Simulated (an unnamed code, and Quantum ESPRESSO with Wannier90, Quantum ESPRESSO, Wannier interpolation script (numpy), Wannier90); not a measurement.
# CrTe: Hall conductivities by two programs

Aim: run one cell of CrTe through two programs and see how far the Hall conductivities agree.

Program: unnamed code, and Quantum ESPRESSO with Wannier90. Level of theory: PBE, plane waves, spinors with spin–orbit coupling; Wannier interpolation. Results are calculated unless marked as measured.

This is a report of a sequence of runs, with most program output left out.

**1. The structure**

Symmetry: P6_3/mmc, No. 194, hexagonal system. Conventional cell: a = 3.981 Å, b = 3.981 Å, c = 6.211 Å, α = 90.00°, β = 90.00°, γ = 120.00°. Nearest to Cr lie 6 Te at 2.77 Å and 2 Cr at 3.11 Å. Te has 6 Cr at 2.77 Å nearest. Farther neighbours and most contacts between anions are not listed.

The cell is taken from the Crystallography Open Database. 

**2. Self-consistent run, the unnamed code**

Without spin–orbit coupling the anomalous Hall conductivity of a collinear magnet vanishes, so the run uses two-component states. It also sets the energy scale for the windows of the Wannier step. With the coupling on, the direction of the moments lowers the symmetry and decides which components may be finite. A path through the zone is solved too, as a test for the model.

Starting order: parallel moments, majority spin along (1.00, 0.00, 0.00).

File input.yaml:

```yaml
crystal:
  lattice:
    - [3.981, 0.0, 0.0]
    - [-1.9905, 3.4476471325, 0.0]
    - [0.0, 0.0, 6.211]
  atoms:
    - { symbol: Cr, position: [0.0, 0.0, 0.0], spin: 3.0, spin_axis: [1.0, 0.0, 0.0] }
    - { symbol: Cr, position: [0.0, 0.0, 0.5], spin: 3.0, spin_axis: [1.0, 0.0, 0.0] }
    - { symbol: Te, position: [0.3333333333, 0.6666666667, 0.25] }
    - { symbol: Te, position: [0.6666666667, 0.3333333333, 0.75] }
kpoints:
  mp_grid: { grid: [6, 6, 4] }
  band_path:
    path:
      - [0.0, 0.0, 0.0]
      - [0.5, 0.0, 0.0]
      - [0.3333333333, 0.3333333333, 0.0]
      - [0.0, 0.0, 0.0]
      - [0.0, 0.0, 0.5]
      - [0.5, 0.0, 0.5]
    npoints: 15
scf:
  occupations: { method: fermi_dirac, width: 0.05 }
  n_extra_bands: 18
  max_iter: 120
  lower_state_search: "off"
hamiltonian:
  xc: pbe
  pseudopotentials: { kind: nc_fr }
magnetization:
  noncollinear: true
  spin_orbit: true
basis:
  ecutwfc: 1020.0
output:
  write_bands: true
  eigenvalues: true
checkpoint:
  write: ck
```

Run with:

```sh
$ dft run input.yaml --threads 4 --pin off --max-ram 16384MiB --backend cpu --events-out ev --progress --plain --runs-dir out
```

It took 2.9 min on 4 threads of Arm Neoverse V1, shared host; peak memory 2.4 GiB; 12 min of CPU time.

This step gave:

| Property | Result |
| --- | --- |
| Fermi energy | 13.68 eV |
| magnetization | 7.503 μB |

The run ends ferromagnetic, in the typed pattern.

The cutoff lies under the one recommended for these potentials, to save time; total energies need not be converged at it.

**3. Wannier functions**

Hall sums need up to millions of k-points, far too many to solve directly. Wannier functions carry the Hamiltonian from a coarse mesh to any point. States in the frozen window are kept exactly on the mesh, and the wide outer window gives the s and p orbitals states to project on.

Trial orbitals: Cr 4s, Cr 3d, Te 5s and Te 5p (40 spinor functions). The windows are counted from the Fermi energy of the run before: outer to 12.2 eV above it, frozen to 3.0 eV.

input.yaml, the sections that differ from step 2:

```yaml
kpoints:
  mp_grid: { grid: [6, 6, 4] }
checkpoint:
  read: ck
  post_process_only: true
output:
  wannier:
    kmesh: [4, 4, 3]
    projections:
      - { species: Cr, l: s, shell: 4 }
      - { species: Cr, l: d, shell: 3 }
      - { species: Te, l: s, shell: 5 }
      - { species: Te, l: p, shell: 5 }
    seedname: w
    disentanglement:
      window: [-0.19, 25.84]
      frozen_window: [-0.19, 16.68]
      conv_tol: 1.0e-07
      mix: 1.0
    minimise: true
    stability_check: false
    conv_tol: 1.0e-05
    max_iter: 1500
    write_tb: true
    ahc: { kmesh: [12, 12, 9], sigma_tolerance_s_per_cm: 25.0 }
# crystal, scf, hamiltonian, magnetization, basis: as in step 2
```

Wall time 2.8 min (4 threads); peak memory 1.7 GiB.

The run ended with an error.

The program's message: “Error: <dir> a combination of the trial orbitals is all but absent from the optimal subspace at ik = 0: its weight there is 8.9e-15 of the largest combination's or less, which the computation cannot t …”

The step ended without the program's own results, since a trial orbital has no weight in the window at some k-point. The overlaps were written before that, so the next step builds its model from them.

**4. Interpolation on dense meshes**

Now the model is summed over the zone. Several meshes show the convergence; the finer ones use the symmetry of the state to skip equivalent points.

A script picks the subspace from the projections, lowers the spread by a short descent, and takes spin and orbital operators from the orthonormalised projections. Pairs of states closer than 0.02 eV are damped in the spin and orbital sums (the key broadening serves the optics alone). Meshes are rounded to multiples of the Wannier mesh, and the results are averaged over the point group, which imposes its zeros and equalities. The tops of the windows are set anew from the energies on the Wannier mesh. Vectors are given as (σ_yz, σ_zx, σ_xy). The axis is that of the majority spin, which the programs print as a positive magnetization (up less down electrons); the magnetic moment of electrons points against their spin, so papers that count along it give the other sign.

File berry.in:

```
seed = w
model = projections
fermi_energy = 13.68201
temperature = 300
threads = 4
electrons = 24
moments = 3.206 -0.000 0.000  3.206 -0.000 -0.000  -0.015 -0.000 -0.000  -0.015 -0.000 -0.000
meshes = 24 24 18  56 56 42  84 84 63
reduce_mesh = true
outer_window = -0.19 25.54
frozen_window = -0.19 16.68
subspace_iterations = 15
spread_steps = 150
start = atomic
broadening = 0.2
plane = -0.5 -0.0 -0.5  1 0 0  0 0 1
plane_points = 61
node_window = 0.2
node_mesh = 10
tight_binding_limit = true
bands_file = bands.tsv
path = 0 0 0  0.5 0 0  0.33333333 0.33333333 0  0 0 0  0 0 0.5  0.5 0 0.5
check_window = 1.5
```

Run with:

```sh
$ python berry.py berry.in
```

It took 2.5 min on 4 threads; peak memory 0.39 GiB.

The model follows the run's bands within 1.5 eV of the Fermi energy to 50 meV r.m.s. and 302 meV at worst, inside the 50 and 400 meV that were set as limits.

On the meshes from coarse to fine the Hall conductivity along the spin axis at 300 K reads 199, 280 and 260 S/cm. The last step changes it by about 8 %.

On the meshes from coarse to fine the spin Hall component x:yz at 300 K reads -108, -130 and -126 (hbar/e) S/cm. The last step changes it by about 3 %.

T = 300 K, mesh [84, 84, 63]. The anomalous Hall conductivity, yz by shift of the Fermi energy, zero at the neutral filling:

```csv
shift of the Fermi energy (eV),"anomalous Hall conductivity, yz (S/cm)"
-1.50,-114
-1.40,3.7
-1.35,-125
-1.25,24
-1.20,77.9
-1.10,103
-1.00,114
-0.95,150
-0.85,307
-0.75,398
-0.70,432
-0.60,534
-0.55,532
-0.45,230
-0.35,-7.8
-0.30,18.8
-0.20,134
-0.10,123
-0.05,169
0.00,260
0.05,332
0.10,277
0.20,37.4
0.30,-273
0.35,-340
0.45,-425
0.55,-628
0.60,-723
0.70,-820
0.75,-764
0.85,-383
0.95,-165
1.00,-60
1.10,-77.8
1.20,34.2
1.25,101
1.35,242
1.40,223
1.50,-99.4
```

T = 300 K, mesh [84, 84, 63]. The spin Hall conductivity, x:yz by shift of the Fermi energy, zero at the neutral filling:

shift of the Fermi energy (eV), spin Hall conductivity, x:yz ((hbar/e) S/cm) and a bar from the least value:
```
    -1.50         55 ###############
    -1.35        183 ######################
    -1.20        -19 ###########
    -1.05        -58 #########
    -0.95        -80 ########
    -0.80       -162 ###
    -0.65       -210 #
    -0.50       -203 #
    -0.35        -21 ###########
    -0.20        -71 ########
    -0.05        -77 ########
     0.00       -126 #####
     0.05       -160 ###
     0.20         27 ##############
     0.35        233 #########################
     0.50        275 ###########################
     0.65        325 ##############################
     0.80        130 ###################
     0.95        -23 ###########
     1.05       -125 #####
     1.20       -100 #######
     1.35         22 #############
     1.50       -224
```

**5. Self-consistent run, Quantum ESPRESSO**

The second program starts from the same cell and the same pattern of moments (typed as fractions of the valence charge, somewhat larger).

Starting order: parallel moments, majority spin along (1.00, 0.00, 0.00).

File scf.in:

```
&control
  calculation = 'scf', prefix = 'w', outdir = './tmp', pseudo_dir = './pseudo'
/
&system
  ibrav = 0, nat = 4, ntyp = 2
  ecutwfc = 80
  occupations = 'smearing', smearing = 'fd', degauss = 0.003675
  nbnd = 79
  noncolin = .true., lspinorb = .true.
  starting_magnetization(1) = 0.321, angle1(1) = 90.0000, angle2(1) = 0.0000
/
&electrons
  conv_thr = 1e-09, mixing_beta = 0.4, mixing_mode = 'plain', electron_maxstep = 100
/
CELL_PARAMETERS angstrom
 3.98100000 0.00000000 0.00000000
 -1.99050000 3.44764713 0.00000000
 0.00000000 0.00000000 6.21100000
ATOMIC_SPECIES
 Cr 1.0 Cr.upf
 Te 1.0 Te.upf
ATOMIC_POSITIONS crystal
 Cr 0.00000000 0.00000000 0.00000000
 Cr 0.00000000 0.00000000 0.50000000
 Te 0.33333333 0.66666667 0.25000000
 Te 0.66666667 0.33333333 0.75000000
K_POINTS automatic
 6 6 4 0 0 0
```

Run with:

```sh
$ OMP_NUM_THREADS=1 mpirun -n 4 pw.x -nk 4 -in scf.in > scf.out
```

This step gave:

```
Fermi energy           : 13.69 eV
magnetization          : 7.51, 0, 0 μB
absolute magnetization : 7.96 μB
```

The run ends ferromagnetic, in the typed pattern.

**6. Non-self-consistent run**

This interface needs every point of a uniform mesh, without symmetry, and many empty states for the outer window.

File nscf.in:

```
&control
  calculation = 'nscf', prefix = 'w', outdir = './tmp', pseudo_dir = './pseudo', verbosity = 'low'
/
&system
  ibrav = 0, nat = 4, ntyp = 2
  ecutwfc = 80
  occupations = 'smearing', smearing = 'fd', degauss = 0.003675
  nbnd = 98
  noncolin = .true., lspinorb = .true.
  starting_magnetization(1) = 0.321, angle1(1) = 90.0000, angle2(1) = 0.0000
  nosym = .true., noinv = .true.
/
&electrons
  conv_thr = 1e-09, mixing_beta = 0.4, mixing_mode = 'plain', electron_maxstep = 100, diago_full_acc = .true.
/
CELL_PARAMETERS angstrom
 3.98100000 0.00000000 0.00000000
 -1.99050000 3.44764713 0.00000000
 0.00000000 0.00000000 6.21100000
ATOMIC_SPECIES
 Cr 1.0 Cr.upf
 Te 1.0 Te.upf
ATOMIC_POSITIONS crystal
 Cr 0.00000000 0.00000000 0.00000000
 Cr 0.00000000 0.00000000 0.50000000
 Te 0.33333333 0.66666667 0.25000000
 Te 0.66666667 0.33333333 0.75000000
K_POINTS crystal
48
 0.0000000000 0.0000000000 0.0000000000 0.02083333
 0.0000000000 0.0000000000 0.3333333333 0.02083333
 0.0000000000 0.0000000000 0.6666666667 0.02083333
 ... (the rest of the uniform mesh)
```

Run with:

```sh
$ OMP_NUM_THREADS=1 mpirun -n 4 pw.x -nk 4 -in nscf.in > nscf.out
```

**7. The interface to Wannier90**

Overlaps between neighbouring points give spreads and the position operator; the spin matrices serve the spin current.

File pw2wan.in:

```
&inputpp
  outdir = './tmp', prefix = 'w', seedname = 'w'
  write_mmn = .true., write_amn = .true., write_spn = .true., spn_formatted = .true.
/
```

Run with:

```sh
$ OMP_NUM_THREADS=1 mpirun -n 4 pw2wannier90.x -in pw2wan.in > pw2wannier90.out
```

**8. Wannier90**

The subspace is chosen for smoothness across the zone with the frozen states kept; with no localisation steps the functions are the projections of the trial orbitals on that subspace.

File w.win:

```
num_wann = 40
num_bands = 62
exclude_bands = 1-36
dis_win_max = 23.73
dis_froz_max = 16.69
dis_num_iter = 40
dis_conv_tol = 1e-7
dis_mix_ratio = 0.8
num_iter = 0
conv_tol = 1e-6
conv_window = 4
num_print_cycles = 50
guiding_centres = true
spinors = true
spn_formatted = true
write_u_matrices = true
begin projections
f=0.000000,0.000000,0.000000:s;d
f=0.000000,0.000000,0.500000:s;d
f=0.333333,0.666667,0.250000:s;p
f=0.666667,0.333333,0.750000:s;p
end projections
begin unit_cell_cart
ang
 3.98100000 0.00000000 0.00000000
 -1.99050000 3.44764713 0.00000000
 0.00000000 0.00000000 6.21100000
end unit_cell_cart
begin atoms_frac
Cr 0.00000000 0.00000000 0.00000000
Cr 0.00000000 0.00000000 0.50000000
Te 0.33333333 0.66666667 0.25000000
Te 0.66666667 0.33333333 0.75000000
end atoms_frac
mp_grid = 4 4 3
begin kpoints
 0.0000000000 0.0000000000 0.0000000000
 0.0000000000 0.0000000000 0.3333333333
 0.0000000000 0.0000000000 0.6666666667
 ... (the rest of the uniform mesh)
end kpoints
```

Run with:

```sh
$ OMP_NUM_THREADS=1 mpirun -n 4 wannier90.x w > wannier90.out
```

Wannier90's subspace iteration was stopped at its cap, which is common practice; the check of the interpolation is the first test of the model.

This step gave:

```
gauge-invariant spread : 59.08 Å²
diagonal spread        : 1.363 Å²
off-diagonal spread    : 30.26 Å²
total spread           : 90.71 Å²
```

Interpolated by postw90 (geninterp) along a path through the zone, the model misses the run's bands near the Fermi energy by 46 meV r.m.s. (265 meV at most).

**9. Sums over the zone**

The same sums are made on Wannier90's model.

A script takes Wannier90's subspace and gauge as they are, with no iterations of its own, and reads the exact spin matrices. Pairs of states closer than 0.02 eV are damped in the spin and orbital sums (the key broadening serves the optics alone). Meshes are rounded to multiples of the Wannier mesh, and the results are averaged over the point group, which imposes its zeros and equalities. Vectors are given as (σ_yz, σ_zx, σ_xy). The axis is that of the majority spin, which the programs print as a positive magnetization (up less down electrons); the magnetic moment of electrons points against their spin, so papers that count along it give the other sign.

File berry.in:

```
seed = w
model = wannier90
reduce_mesh = true
fermi_energy = 13.68900
temperature = 300
threads = 4
electrons = 24
moments = 3.498 0.000 -0.000  3.498 0.000 -0.000  -0.080 -0.000 0.000  -0.080 -0.000 0.000
meshes = 24 24 18  56 56 42  84 84 63
outer_window = -0.24 23.73
frozen_window = -0.24 16.69
broadening = 0.1
plane = -0.0 -0.5 -0.5  0 1 0  0 0 1
plane_points = 61
node_window = 0.2
node_mesh = 10
```

Run with:

```sh
$ python berry.py berry.in
```

It took 2 min on 4 threads; peak memory 0.4 GiB.

The model follows the run's bands within 1.5 eV of the Fermi energy to 46 meV r.m.s. and 265 meV at worst, inside the 50 and 400 meV that were set as limits.

On the meshes from coarse to fine the Hall conductivity along the spin axis at 300 K reads 321, 358 and 305 S/cm. The last step changes it by about 17 %, so the sum is not converged.

On the meshes from coarse to fine the spin Hall component x:yz at 300 K reads -102, -90 and -92 (hbar/e) S/cm. The last step changes it by about 1 %.

**10. The two chains compared**

Potentials: norm-conserving in the unnamed code, norm-conserving in Quantum ESPRESSO (PseudoDojo in both, but not the same files for Te). Cutoffs 1020 and 1088.5 eV, self-consistent meshes 6×6×4 and 6×6×4, smearing 0.05 and 0.05 eV.

```csv
quantity,unnamed code,Quantum ESPRESSO
Hall conductivity along the spin axis (S/cm),260,305
spin Hall conductivity ((hbar/e) S/cm),-126,-92
"miss along the path near the Fermi energy, r.m.s. (eV)",0.04998,0.0457
```

The runs together. Anomalous Hall conductivity against shift of the Fermi energy, zero at the neutral filling:

```csv
shift of the Fermi energy (eV),unnamed code (S/cm),Quantum ESPRESSO (S/cm)
-1.50,-114,-22
-1.35,-125,-78.4
-1.20,77.9,82.5
-1.05,104,135
-0.95,150,224
-0.80,360,468
-0.65,482,522
-0.50,414,383
-0.35,-7.8,-1.1
-0.20,134,221
-0.05,169,220
0.00,260,305
0.05,332,359
0.20,37.4,-0.1
0.35,-340,-496
0.50,-510,-876
0.65,-767,-947
0.80,-530,-440
0.95,-165,-94.1
1.05,-73.9,-95.4
1.20,34.2,131
1.35,242,307
1.50,-99.4,-134
```

**11. What came out**

```
Hall conductivity along the spin axis, unnamed          : 260 S/cm
Hall conductivity along the spin axis, Quantum ESPRESSO : 305 S/cm
spin Hall conductivity, unnamed                         : -126 (hbar/e) S/cm
spin Hall conductivity, Quantum ESPRESSO                : -92 (hbar/e) S/cm
```

The Hall conductivities, 260 and 305, differ by 15 % of the larger, which lies inside the last mesh step of the sums (53), so no difference between the programs is shown. The spin Hall conductivities, -126 and -92, differ by 27 % of the larger, more than the last mesh step of either sum. The cause can lie in the models or in the self-consistent states themselves; these runs don't tell which. In doubt for the unnamed code: the Hall value (a trial orbital is missing at some k-point) and the spin Hall value (a trial orbital is missing at some k-point). A shift of the Fermi energy by ±0.1 eV moves the largest component of the unnamed-code model between 123 and 332 S/cm, so doping, disorder or another functional can change it much. In doubt for Quantum ESPRESSO: the Hall value (not converged in the mesh; a trial orbital is missing at some k-point) and the spin Hall value (a trial orbital is missing at some k-point). Over the scan the two curves (yz) lie furthest apart at a shift of 0.50 eV (-510 against -876), which is 37 % of the larger curve's peak. Both models are summed by one script on like meshes, so this tests the states and the Wannier functions, not the sum. The spin operators differ too: projected for the unnamed code, exact for Quantum ESPRESSO. postw90, at 0 K, on coarse meshes and at the typed Fermi energy, gives a Hall vector of (201, 0, -1) S/cm on 20×20×15; sums at 0 K on such meshes scatter, so these are rough checks. The self-consistent runs give net moments of 7.50 and 7.51 μB a cell. In the results only the spin Hall component with the spin along the moments is given; where spin–orbit splittings are small, it also hangs on the damping of close pairs (0.02 eV here). Only the intrinsic part is computed; wherever there are carriers, scattering adds side-jump and skew parts of either sign. The typed magnetic state was kept; it was not shown to be the lowest, and a real sample may order otherwise.

[Logs and program files are shortened in this print: banners, set-up blocks, solver, clock and traceback lines can be left out without a mark of their own.]

[Logs are printed without paths, hosts, clocks, repeated set-up lines and the standing remarks that a program may print on its own settings, such as how far it seeks lower states.]

[Hosts, paths, dates, database ids (printed as entryN), source tags and the programs' standing remarks are cut or masked in the printed files.]

[Where a cell is said to come from a database of computed structures, the database is the Materials Project.]

[Lattice constants of own cells that a recipe calls measured were typed without a cited source.]

[This study's Quantum ESPRESSO runs used version 7.5.]
